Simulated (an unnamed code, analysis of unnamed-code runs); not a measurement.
## Li9S3N (Pm-3m):V_S (site 2), thermodynamic levels from a 208-atom cell

Aim: at which Fermi levels does V_S (site 2) in Li9S3N (Pm-3m) change its charge? The model is a cell of 208 host atoms with 1 S taken out.

Main program and level: unnamed code; place-levels on PBEsol runs: charge-transition levels and formation energies with image-charge correction and potential alignment at the atomic sites.

## 1. Starting point

The cell holds 207 atoms: 144 Li, 47 S and 16 N. Cell: a = 15.428 Å, b = 15.428 Å, c = 15.428 Å, α = 60.0°, β = 60.0°, γ = 60.0°. It derives from Li9S3N (space group Pm-3m). Nearest the centre at fractional (0.250, 0.750, 0.500): Li90 at 2.48 Å, Li69 at 2.48 Å, Li94 at 2.48 Å, Li60 at 2.48 Å, Li61 at 2.48 Å, Li79 at 2.48 Å, Li83 at 2.48 Å, Li56 at 2.48 Å.

Screening for the image-charge correction: ε∞ = 4.54, ε0 = 11.18, from a response run on this crystal (DFPT, PBEsol) at that run's own cell.

The cell's shortest repeat is 15.4 Å.

## 2. What was run first

Levels follow from differences of total energies between charge states, each relaxed by itself.

Each atom starts 0.03 Å or so off its site in a random direction: a symmetric start keeps its symmetry, and would miss off-centre moves and Jahn–Teller distortions. Forces are taken at the zone centre alone. The cell holds 1 electron fewer than the neutral one, with a uniform background that keeps it neutral on the whole. The electron count is odd, so at least one spin is unpaired; this run locks the moment at 1 μB.

The sampling was tested on the host first: at the k-points planned (1x1x1 Gamma-centred) its energy lies 0.004 eV an atom from the dense-mesh value, under the bound of 0.02 eV set for this test; that bounds the host's error, not the defect's.

One of the inputs; charge, spin and start change from state to state.

File qp1_M1.relax_smeared/input.yaml:

```yaml
crystal:
  lattice:
    - [0.0, 5.45472802, 5.45472802]
    - [5.45472802, 0.0, 5.45472802]
    - [5.45472802, 5.45472802, 0.0]
  atoms:
    - { symbol: Li, position: [0.10848137, 0.6745559, 0.10848137] }
    - { symbol: Li, position: [0.60848137, 0.1745559, 0.60848137] }
    - { symbol: Li, position: [0.10848137, 0.10848137, 0.10848137] }
    - { symbol: Li, position: [0.60848137, 0.60848137, 0.60848137] }
    - { symbol: Li, position: [0.39151863, 0.39151863, 0.39151863] }
    - { symbol: Li, position: [0.89151863, 0.89151863, 0.89151863] }
    - { symbol: Li, position: [0.39151863, 0.8254441, 0.39151863] }
    - { symbol: Li, position: [0.89151863, 0.3254441, 0.89151863] }
    - { symbol: Li, position: [0.3254441, 0.89151863, 0.89151863] }
    - { symbol: Li, position: [0.8254441, 0.39151863, 0.39151863] }
    - { symbol: Li, position: [0.10848137, 0.10848137, 0.6745559] }
    - { symbol: Li, position: [0.60848137, 0.60848137, 0.1745559] }
    - { symbol: Li, position: [0.25, 0.25, 0.25] }
    - { symbol: Li, position: [0.75, 0.75, 0.75] }
    - { symbol: Li, position: [0.1745559, 0.60848137, 0.60848137] }
    - { symbol: Li, position: [0.6745559, 0.10848137, 0.10848137] }
    - { symbol: Li, position: [0.39151863, 0.39151863, 0.8254441] }
    - { symbol: Li, position: [0.89151863, 0.89151863, 0.3254441] }
    - { symbol: S, position: [0.0, 0.0, 0.5] }
    - { symbol: S, position: [0.5, 0.5, 0.0] }
    - { symbol: S, position: [0.0, 0.5, 0.5] }
    - { symbol: S, position: [0.5, 0.0, 0.0] }
    - { symbol: S, position: [0.0, 0.5, 0.0] }
    - { symbol: S, position: [0.5, 0.0, 0.5] }
    - { symbol: "N", position: [0.0, 0.0, 0.0] }
    - { symbol: "N", position: [0.5, 0.5, 0.5] }
  supercell: [2, 2, 2]
  defects: [{ vacancy: 97 }]
total_charge: 1
basis:
  ecutwfc: 420
  xc_grid: 2
hamiltonian:
  xc: pbesol
kpoints:
  mp_grid: { grid: [1, 1, 1] }
magnetization:
  spin_polarized: true
  initial_magnetization: 1
  spin_locking: { lock_magnetization: hard }
scf:
  occupations: { method: fermi_dirac, width: 0.01 }
  max_iter: 60
output:
  forces: true
  charged_corrections: { epsilon: 4.54, static_epsilon: 11.18 }
relax:
  f_tol: 0.01
  max_steps: 80
  random_displacement: { amplitude: 0.03, seed: 7 }
checkpoint:
  write: "../qp1_M1.relax_smeared.run"
  compress: false
  write_wavefunctions: true
  write_every: 100000
```

Command:

```bash
> dft run input.yaml --threads 4 --pin off --max-ram 15073MiB --backend cpu --events-out ev --progress --plain --runs-dir out
```

The run of this state that the levels use, under PBEsol:

File qp1_M1.point/input.yaml:

```yaml
crystal:
  checkpoint: "../qp1_M1.relax_smeared.run"
  host: checkpoint
total_charge: 1
basis:
  ecutwfc: 420
  xc_grid: 2
hamiltonian:
  xc: pbesol
kpoints:
  mp_grid: { grid: [1, 1, 1] }
magnetization:
  spin_polarized: true
  initial_magnetization: 1
  spin_locking: { lock_magnetization: hard }
scf:
  occupations: { method: fermi_dirac, width: 0.01 }
  max_iter: 60
output:
  forces: true
  eigenvalues: true
  charged_corrections:
    epsilon: 4.54
    static_epsilon: 11.18
    defect_position: [0.25, 0.75, 0.5]
  eigenstates: { localisation: true }
  populations: true
  efg: {}
  band_densities: [{ bands: [v1, v1] }, { bands: [c1, c1] }]
  write_density: true
  write_potential: true
  volumetric_format: npy
  elf: true
checkpoint:
  read: "../qp1_M1.relax_smeared.run"
  write: "../qp1_M1.point.run"
  compress: false
  write_wavefunctions: false
  write_every: 100000
```

Relaxations under PBEsol at the zone centre alone; times on 4 threads of Arm Neoverse V1, shared host:

```
charge  moment (μB)  occupations    outcome  steps  largest displacement against the far atoms (Å)     time
    +1            1  fermi-dirac  converged      4                                            0.19  6.7 min
     0            0  fermi-dirac  converged      4                                            0.13  3.3 min
```

Single points under PBEsol at the zone centre alone; times on 4 threads of Arm Neoverse V1, shared host:

```
charge  moment (μB)  occupations    outcome     time
    +1            1  fermi-dirac  converged  2.1 min
     0            0  fermi-dirac  converged     80 s
```

Distances (Å) from the ideal centre to the nearest atoms after relaxation with PBEsol:

```
charge  moment (μB)       1.       2.       3.       4.       5.       6.
     0            0  Li 2.47  Li 2.47  Li 2.47  Li 2.47  Li 2.47  Li 2.47
    +1            1  Li 2.60  Li 2.60  Li 2.60  Li 2.60  Li 2.60  Li 2.60
```

## 3. Levels against the band edges, PBEsol

A charged cell interacts with its images and the background, and its potential has another zero than the host's. place-levels removes the first by a point-charge model, screened by the static dielectric constant since the ions have relaxed around the charge, and the second by comparing potentials at atoms far from the defect.

The host is a run of the defect-free crystal in the same cutoffs, grids and k-points, so that basis and sampling errors cancel in part in the differences. Its band edges come from a run of the primitive cell that searches the zone for them. The host is run in a cell of 26 atoms on a matching mesh. Chemical potentials are energies per atom of S (S12 rings, Pnnm, not the stable S8 form), run with the same functional and cutoff.

File levels.point.yaml:

```yaml
host:
  run: host.point.run
  levels_from: { run: edges.point.run }
states: [qp1_M1.point.run, q0.point.run]
geometry_from:
  qp1_M1.point.run: qp1_M1.relax_smeared.run
  q0.point.run: q0.relax_smeared.run
  host.point.run: host.relax.run
chemical_potentials:
  S:
    energy: -884.879081
    dataset: "<sha256 of the dataset>"
epsilon: 4.54
static_epsilon: 11.18
vertical:
  - { from: qp1_M1.point.run, to: qp1_M1.point_neutral.run }
```

Command:

```bash
> dft place-levels levels.point.yaml -- --threads 4 --pin off --max-ram 15073MiB
```

Numbers of over 12 decimals in the logs are rounded to 6 here.

Output:

```text
[... repeated set-up lines and file paths are left out, and long positions are rounded to six places ...]
(+1/0) 1.202 eV above the valence edge, 1.164 eV under the conduction edge
formation energy of charge +1: +3.249 eV with the Fermi level at the valence edge
formation energy of charge 0: +4.451 eV with the Fermi level at the valence edge
vertical +1 to 0: no energy, since no alignment is typed
  the change from vertical[0].from (qp1_M1.point.run) to vertical[0].to (qp1_M1.point_neutral.run): by its potential at epsilon 4.54 it stands at 0.250 0.750 0.500, with an rms radius of about 2.7 Å (1.6 1.6 1.6 Å across the planes of the cell's vectors); [...]
  edges by pbesol of host.levels_from (edges.point.run), its mesh sampled to repeats of 27.27 Å (the valence edge -0.009 eV and the conduction edge -0.003 eV from those of the host's own run), gap 2.365 eV; the host is sampled to repeats of 15.43 Å
  the defect's cells are sampled to repeats of 15.43 Å, like sampling
  charge +1: -77098.6959 eV with its correction of +0.057 eV, at epsilon 11.18, aligned at sites: -0.0779 eV, mean over 67 atomic sites at or beyond 7.71 Å from the defect at [0.2500, 0.7500, 0.5000], with +0.000000 for the charge's moments and without [...]
  charge 0: +0.000 eV for its dipole among its images, +0.000 omitted
  of states[0] (qp1_M1.point.run): its only k-point is the zone centre, where a defect's energies can be off by tenths of an eV or more: see "From the zone centre to a mesh" in the quickstart
  of states[1] (q0.point.run): its only k-point is the zone centre, where a defect's energies can be off by tenths of an eV or more: see "From the zone centre to a mesh" in the quickstart
  of vertical[0].from (qp1_M1.point.run): its only k-point is the zone centre, where a defect's energies can be off by tenths of an eV or more: see "From the zone centre to a mesh" in the quickstart
  of vertical[0].to (qp1_M1.point_neutral.run): its only k-point is the zone centre, where a defect's energies can be off by tenths of an eV or more: see "From the zone centre to a mesh" in the quickstart
```

Wall time 0.54 s (4 threads of Arm Neoverse V1, shared host).

Levels between the charges placed, in eV above the valence top:

```
        gap (eV)  (+1/0)
PBEsol      2.37    1.20
```

Corrections by state:

```
charge  moment (μB)  image terms and alignment (eV)  band filling (eV)  ε used  over the lowest of its charge, as the program ranks them, band filling apart (eV)
    +1          1.0                           0.057                  -   11.18                                                                              0.000
     0          0.0                           0.000                  -       -                                                                              0.000
```

The charged structures listed were also run neutral, and place-levels reads from each pair, by the potential or the spins, how wide the charge is by which they differ; that can be the carrier of either run.

```
charge  rms radius (Å)  spread where it is widest against the cell (Å)  wide from (Å)  reading
    +1             2.7                                            1.56           2.18   narrow
```

The neutral runs of these pairs need not share the spin of the lowest neutral state, and very wide values only mean spread over the cell.

From the program's caveats on the states, each cut to its opening words:

- charge +1 (1 μB), 0: its only k-point is the zone centre, where a defect's energies can be off by tenths of an eV or more

Chemical potentials of the elements' reference phases, run alike. Formation energies (elemental references), with the Fermi level at the valence top and at the conduction bottom (gap 2.37 eV):

```
charge  at valence top (eV)  at conduction bottom (eV)  correction included (eV)
    +1                 3.25                       5.61                      0.06
     0                 4.45                       4.45                      0.00
```

Fermi level (eV), lowest formation energy (eV) and a bar from the least value:
```
     0.00       3.25 
     0.21       3.46 #####
     0.43       3.68 ###########
     0.64       3.89 ################
     0.86       4.11 #####################
     1.07       4.32 ###########################
     1.29       4.45 ##############################
     1.51       4.45 ##############################
     1.72       4.45 ##############################
     1.94       4.45 ##############################
     2.15       4.45 ##############################
     2.37       4.45 ##############################
```

## 4. Summary of results

- gap of the host: 2.37 eV (PBEsol)
- level (plus 1/0): 1.20 eV above the valence top
- lowest of the charges placed, just above the valence top (0.02 eV): +1
- lowest of the charges placed, just below the conduction bottom (0.02 eV): 0
- lowest formation energy at mid-gap of the charges run, elemental references: 4.43 eV

**Reading.** Of the charges placed (0 and +1), the lowest changes at 1.20 eV (+1/0) above the valence top, in a gap of 2.37 eV. Charges above +1 and below 0 were not placed, so these runs say nothing of levels that involve them. States placed: +1 at 1 μB; 0 at 0 μB. Other spin states or structures, where not listed, weren't placed. Limits: PBEsol makes the gap too small and tends to spread out bound carriers; where a gas molecule sets a chemical potential or the host's formation energy, its binding is uncorrected.

[Logs are printed without paths, hosts, clocks, repeated set-up lines and the standing remarks that a program may print on its own settings, such as how far it seeks lower states.]

[Hosts, paths, dates, database ids (printed as entryN), source tags and the programs' standing remarks are cut or masked in the printed files.]

[Where a table of states has a column of steps, it counts the stored structures, which are thinned; the runs took as many ionic steps or more.]

[A defect's name tells the site on which it was built; relaxed atoms can leave that site.]

[For some hosts the program warned that the k-mesh of the response run may be too coarse for force constants and the static dielectric constant; such warnings are not shown here.]
